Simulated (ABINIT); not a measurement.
**A GW chain in ABINIT: CuCl (R3m)**

Aim: the G0W0 gap of CuCl (R3m) on LDA, step by step.

Program: ABINIT 10.8.3. Level of theory: LDA and many-body steps on it, plane waves. Results are calculated unless marked as measured.

Report form: the programs' logs are mostly left out.

In doubt: a PseudoDojo file used here is known to give poor structures and forces, which bears on pressures, cells, forces and phonons.

## 1. The starting structure

It takes space group R3m (No. 160, trigonal). Conventional cell: a = 3.834 Å, b = 3.834 Å, c = 9.206 Å, α = 90.00°, β = 90.00°, γ = 120.00°. Cu has 4 Cl at 2.32 to 2.38 Å nearest. Nearest to Cl lie 4 Cu at 2.32 to 2.38 Å. Farther neighbours and most contacts between anions are not listed.

Coordinates:

```cif
data_structure
_symmetry_space_group_name_H-M 'P 1'
_symmetry_Int_Tables_number 1
_cell_length_a 3.7837
_cell_length_b 3.7837
_cell_length_c 3.7837
_cell_angle_alpha 60.886
_cell_angle_beta 60.886
_cell_angle_gamma 60.886
_cell_volume 39.07
loop_
_atom_site_label
_atom_site_type_symbol
_atom_site_fract_x
_atom_site_fract_y
_atom_site_fract_z
_atom_site_occupancy
Cu1 Cu 0.98729 0.98729 0.98729 1
Cl2 Cl 0.24571 0.24571 0.24571 1
```

The cell and positions are those that the Materials Project relaxed with its own functionals (PBE, PBE+U or r2SCAN), kept fixed. This is not the form that CuCl usually takes at ambient conditions.

## 2. Ground state

This step: ABINIT 10.8.3; DFT, LDA, plane waves, norm-conserving pseudopotentials.

The ground-state density comes first.

Input file run.abi:

```
acell 3*1.0 Angstrom
rprim 
  1.917158992637 1.106872260478 3.068559507900
  -1.917158992637 1.106872260478 3.068559507900
  -0.000000000000 -2.213744520957 3.068559507900
ntypat 2
znucl 29 17
natom 2
typat 1 2
xred 
  0.987294000000 0.987294000000 0.987294000000
  0.245706000000 0.245706000000 0.245706000000
pp_dirpath "pseudos"
pseudos "Cu.upf, Cl.upf"
ecut 38
ngkpt 6 6 6
nshiftk 1
shiftk 0 0 0
kptopt 1
chksymbreak 0
nband 18
occopt 1
tolvrs 1e-10
nstep 60
prtwf 0
optforces 0
optstress 0
indata_prefix "in"
outdata_prefix "out"
tmpdata_prefix "tmp"
```

Launch:

```sh
> OMP_NUM_THREADS=1 mpirun -n 8 abinit run.abi > log
```

Elapsed: 13 s, on 8 MPI ranks of Arm Neoverse V1, shared host; peak memory 0.56 GiB; 1.7 min of CPU time.

Numbers from this step:

```
total energy               : -5602.4003 eV
gap                        : 0.3954 eV
k of the valence top       : 0, 0, 0
k of the conduction bottom : 0, 0, 0
least direct gap           : 0.3954 eV
```

The gap is direct, at Γ.

## 3. Bands along the symmetry lines

Levels along a band path, at the cheap level, show where the edges lie and whether the meshes to come will hold them.

Input file run.abi:

```
acell 3*1.0 Angstrom
rprim 
  1.917158992637 1.106872260478 3.068559507900
  -1.917158992637 1.106872260478 3.068559507900
  -0.000000000000 -2.213744520957 3.068559507900
ntypat 2
znucl 29 17
natom 2
typat 1 2
xred 
  0.987294000000 0.987294000000 0.987294000000
  0.245706000000 0.245706000000 0.245706000000
pp_dirpath "pseudos"
pseudos "Cu.upf, Cl.upf"
ecut 38
iscf -2
irdden 1
kptopt 0
nkpt 59
kpt 
  0.00000000 0.00000000 0.00000000
  0.06250000 0.06250000 0.06250000
  0.12500000 0.12500000 0.12500000
  0.18750000 0.18750000 0.18750000
  0.25000000 0.25000000 0.25000000
  0.31250000 0.31250000 0.31250000
  0.37500000 0.37500000 0.37500000
  0.43750000 0.43750000 0.43750000
  0.50000000 0.50000000 0.50000000
  0.53082379 0.46917621 0.50000000
  0.56164757 0.43835243 0.50000000
  0.59247136 0.40752864 0.50000000
  0.62329514 0.37670486 0.50000000
  0.65411893 0.34588107 0.50000000
  0.68494272 0.31505728 0.50000000
  0.71576650 0.28423350 0.50000000
  0.74659029 0.25340971 0.50000000
  0.50000000 -0.25340971 0.25340971
  0.50000000 -0.22173350 0.22173350
  0.50000000 -0.19005728 0.19005728
  0.50000000 -0.15838107 0.15838107
  0.50000000 -0.12670486 0.12670486
  0.50000000 -0.09502864 0.09502864
  0.50000000 -0.06335243 0.06335243
  0.50000000 -0.03167621 0.03167621
  0.50000000 0.00000000 0.00000000
  0.43750000 0.00000000 0.00000000
  0.37500000 0.00000000 0.00000000
  0.31250000 0.00000000 0.00000000
  0.25000000 0.00000000 0.00000000
  0.18750000 0.00000000 0.00000000
  0.12500000 0.00000000 0.00000000
  0.06250000 0.00000000 0.00000000
  0.00000000 0.00000000 0.00000000
  0.04708811 -0.04708811 0.00000000
  0.09417621 -0.09417621 0.00000000
  0.14126432 -0.14126432 0.00000000
  0.18835242 -0.18835242 0.00000000
  0.23544053 -0.23544053 0.00000000
  0.28252864 -0.28252864 0.00000000
  0.32961674 -0.32961674 0.00000000
  0.37670485 -0.37670485 0.00000000
  0.62329515 0.00000000 0.37670485
  0.60788326 0.00000000 0.39211674
  0.59247136 0.00000000 0.40752864
  0.57705947 0.00000000 0.42294053
  0.56164758 0.00000000 0.43835242
  0.54623568 0.00000000 0.45376432
  0.53082379 0.00000000 0.46917621
  0.51541189 0.00000000 0.48458811
  0.50000000 0.00000000 0.50000000
  0.43750000 0.00000000 0.43750000
  0.37500000 0.00000000 0.37500000
  0.31250000 0.00000000 0.31250000
  0.25000000 0.00000000 0.25000000
  0.18750000 0.00000000 0.18750000
  0.12500000 0.00000000 0.12500000
  0.06250000 0.00000000 0.06250000
  0.00000000 0.00000000 0.00000000
istwfk *1
nband 20
nbdbuf 2
tolwfr 1e-08
nstep 40
prtwf 0
prtvol 0
indata_prefix "in"
outdata_prefix "out"
tmpdata_prefix "tmp"
```

The job ended after 11 s (8 MPI ranks; peak memory 0.51 GiB).

This step gave:

| Quantity | Value |
| --- | --- |
| gap | 0.3954 eV |
| k of the valence top | 0, 0, 0 |
| k of the conduction bottom | 0, 0, 0 |
| least direct gap | 0.3954 eV |

The gap is 0.395 eV, as in the run before at this level.

The electronic bands at the labelled points (eV, zero at the top of the highest filled band):

| point | band 10 | band 11 | band 12 | band 13 | band 14 | band 15 | band 16 | band 17 |
| --- | --- | --- | --- | --- | --- | --- | --- | --- |
| Γ | -1.62 | -0.12 | 0.00 | 0.00 | 0.40 | 6.46 | 6.46 | 6.78 |
| halfway | -1.62 | -0.90 | -0.25 | -0.25 | 2.04 | 5.92 | 6.95 | 6.95 |
| T | -1.53 | -1.41 | -0.54 | -0.54 | 2.60 | 6.75 | 6.82 | 6.82 |
| halfway | -1.57 | -1.39 | -0.99 | -0.73 | 3.90 | 5.39 | 6.87 | 8.01 |
| H2 | -1.72 | -1.44 | -1.23 | -0.88 | 4.90 | 5.19 | 7.21 | 7.68 |
| jump to H0 | -1.72 | -1.44 | -1.23 | -0.88 | 4.90 | 5.19 | 7.21 | 7.68 |
| halfway | -1.60 | -1.44 | -1.06 | -0.75 | 4.11 | 5.53 | 6.91 | 8.18 |
| L | -1.55 | -1.49 | -0.71 | -0.60 | 2.79 | 6.67 | 6.99 | 7.17 |
| halfway | -1.62 | -0.96 | -0.33 | -0.32 | 2.10 | 5.88 | 7.12 | 7.14 |
| Γ | -1.62 | -0.12 | 0.00 | 0.00 | 0.40 | 6.46 | 6.46 | 6.78 |
| halfway | -1.58 | -1.08 | -0.84 | -0.32 | 2.94 | 5.85 | 6.62 | 7.44 |
| S0 | -1.55 | -1.48 | -1.15 | -0.98 | 4.16 | 4.95 | 7.93 | 9.12 |
| jump to S2 | -1.55 | -1.48 | -1.15 | -0.98 | 4.16 | 4.95 | 7.93 | 9.12 |
| halfway | -1.57 | -1.46 | -1.17 | -1.13 | 3.59 | 4.51 | 8.38 | 10.14 |
| F | -1.50 | -1.43 | -1.22 | -1.20 | 3.25 | 4.36 | 8.60 | 10.88 |
| halfway | -1.52 | -0.77 | -0.66 | -0.65 | 2.71 | 4.84 | 8.04 | 8.07 |
| Γ | -1.62 | -0.12 | 0.00 | 0.00 | 0.40 | 6.46 | 6.46 | 6.78 |

## 4. Empty states on the mesh, 4×4×4 mesh, 39 bands

The sums over transitions need many empty states on a uniform mesh; this step solves for them.

Input file run.abi:

```
acell 3*1.0 Angstrom
rprim 
  1.917158992637 1.106872260478 3.068559507900
  -1.917158992637 1.106872260478 3.068559507900
  -0.000000000000 -2.213744520957 3.068559507900
ntypat 2
znucl 29 17
natom 2
typat 1 2
xred 
  0.987294000000 0.987294000000 0.987294000000
  0.245706000000 0.245706000000 0.245706000000
pp_dirpath "pseudos"
pseudos "Cu.upf, Cl.upf"
ecut 38
ngkpt 4 4 4
nshiftk 1
shiftk 0 0 0
kptopt 1
chksymbreak 0
iscf -2
irdden 1
istwfk *1
nband 39
nbdbuf 4
tolwfr 1e-09
nstep 60
prtvol 0
indata_prefix "in"
outdata_prefix "out"
tmpdata_prefix "tmp"
```

It took 6.4 s on 8 MPI ranks; peak memory 0.48 GiB; 51 s of CPU time.

Numbers from this step:

- gap: 0.3954 eV
- k of the valence top: 0, 0, 0
- k of the conduction bottom: 0, 0, 0
- least direct gap: 0.3954 eV
- k points computed: 13
- lowest point of the top converged band, above the valence top: 31.09 eV

On this mesh the gap is 0.395 eV.

## 5. Screening, 4×4×4 mesh, 35 bands, screening to 87.1 eV

The RPA dielectric matrix is built and inverted for each q.

This step: RPA screening on LDA, plane waves, norm-conserving pseudopotentials.

run.abi: that of step 4 with these lines changed.

```diff
@@ -20,10 +20,11 @@
 chksymbreak 0
-iscf -2
-irdden 1
 istwfk *1
-nband 39
-nbdbuf 4
-tolwfr 1e-09
-nstep 60
-prtvol 0
+occopt 1
+irdwfk 1
+optdriver 3
+nband 35
+ecuteps 3.2
+inclvkb 2
+awtr 1
+symchi 1
 indata_prefix "in"
```

It took 6.3 s on 8 MPI ranks; peak memory 0.99 GiB; 50 s of CPU time.

Numbers from this step:

```yaml
eps_infinity_with_local_fields_on_this_mesh_along_the_program_s_q_direction: 23.85
the_same_without_local_fields: 24.30
plasma_frequency: 30.29 eV
plane_waves_in_the_screening_matrix: 65
```

Local fields lower ε∞ by 2 %. On a Γ-centred mesh this coarse the value itself is usually too large, while a short band sum pulls it down.

## 6. Self-energy, 4×4×4 mesh, 35 bands, screening to 87.1 eV

The self-energy is evaluated for the states that the input lists, and the levels follow from it, in one-shot runs by the linearised quasiparticle equation.

This step: G0W0 on LDA, plane waves, norm-conserving pseudopotentials.

run.abi: that of step 5 with these lines changed.

```diff
@@ -23,8 +23,15 @@
 irdwfk 1
-optdriver 3
+optdriver 4
 nband 35
+gwcalctyp 0
+ecutsigx 38
+symsigma 1
+nkptgw 1
+kptgw 
+  0.0000000000 0.0000000000 0.0000000000
+bdgw 
+  12 16
 ecuteps 3.2
-inclvkb 2
-awtr 1
-symchi 1
+irdscr 1
+ppmodel 1
 indata_prefix "in"
```

Wall time 2.6 s (8 MPI ranks); peak memory 0.13 GiB; 20 s of CPU time.

This step gave:

```yaml
g0w0_gap_on_the_points_computed: 1.748 eV
starting_gap_on_the_mesh: 0.3954 eV
k_of_the_valence_top: 0, 0, 0
k_of_the_conduction_bottom: 0, 0, 0
z_at_the_valence_top: 0.737
z_at_the_conduction_bottom: 0.808
least_direct_g0w0_gap_on_the_computed_points: 1.748 eV
```

The gap on the mesh goes from 0.40 eV to 1.75 eV, a correction of +1.35 eV.

Limits: finite bands, cutoff and mesh; d shell near the gap, gap tends to lie low; coarse k mesh. v1 is the top filled band, c1 the lowest empty one. The levels before and after the correction (eV, zero at the valence-band top of each column):

|  | conduction bottom | valence top |
| --- | --- | --- |
| Kohn-Sham | 0.40 | 0.00 |
| G0W0 | 1.75 | 0.00 |

|  | level | energy (eV) |
| --- | --- | --- |
| Kohn-Sham | Γ v2-v1 | 0.000 |
| Kohn-Sham | Γ c1 | 0.395 |
| Kohn-Sham | Γ c2-c3 | 6.464 |
| G0W0 | Γ v2-v1 | 0.000 |
| G0W0 | Γ c1 | 1.748 |
| G0W0 | Γ c2-c3 | 8.312 |

## 7. Where the time went

Times are wall times on 8 MPI ranks of Arm Neoverse V1, shared host, good to a factor of about two.

| step | time | share | memory (GiB) |
| --- | --- | --- | --- |
| ground state | 13 s | 33 % | 0.56 |
| bands along the symmetry lines | 11 s | 28 % | 0.51 |
| empty states on the mesh | 6.4 s | 16 % | 0.48 |
| screening | 6.3 s | 16 % | 0.99 |
| self-energy | 2.6 s | 7 % | 0.13 |

## 8. Results

* LDA gap: 0.40 eV, direct
* G0W0 gap on the mesh: 1.75 eV
* GW settings: 4×4×4 mesh, 35 bands, screening to 87.1 eV, Godby-Needs plasmon pole
* known limits: not at the basis limit; d shell near the gap, gap tends to lie low; coarse k mesh

In words: G0W0 moves the gap on the mesh from 0.40 eV to 1.75 eV (+1.35 eV), with Z of 0.74 and 0.81 at the edges. Local fields lower the RPA ε∞ on this mesh from 24.30 to 23.85; a Γ-centred mesh this coarse tends to raise both, most where the direct gap is narrow, while a short band sum lowers them. Only 1 of the mesh's irreducible points was corrected, so a valley elsewhere could overtake. Bands and cutoff are finite, so the gap is not at the basis limit. The miss can reach some tenths of an eV and take either sign; the mesh is an error of its own. In the G0W0 run levels were corrected at 1 k point alone, so a gap called «on the mesh» is the least over those, and an edge elsewhere would be missed. The 4×4×4 mesh is coarse for this cell, which bears on the long-range parts of exchange and screening. A d shell, filled or nearly so, lies near the gap. One-shot GW converges very slowly in bands there, not always from below, and on a semilocal start the gap tends to come out low; starts rich in exact exchange can overshoot instead.

[Paths, hosts, dates, memory and timing lines, banners, echoed tables and standing remarks are left out of the program output.]

[Logs are printed without paths, hosts, clocks, repeated set-up lines and the standing remarks that a program may print on its own settings, such as how far it seeks lower states.]

[Runs of the session that timed out or met a known fault of the program may be left out.]

[Hosts, paths, dates, database ids (printed as entryN), source tags and the programs' standing remarks are cut or masked in the printed files.]

[G0W0 gaps are taken among the corrected bands and points alone; a level outside them can change the order at an edge.]

[Where the unnamed code stands beside ABINIT at settings called matched, ABINIT's density can come from a denser mesh and the files from another edition; pairs whose starting gaps differed by over 0.03 eV were left out, so agreement reads better than it is.]
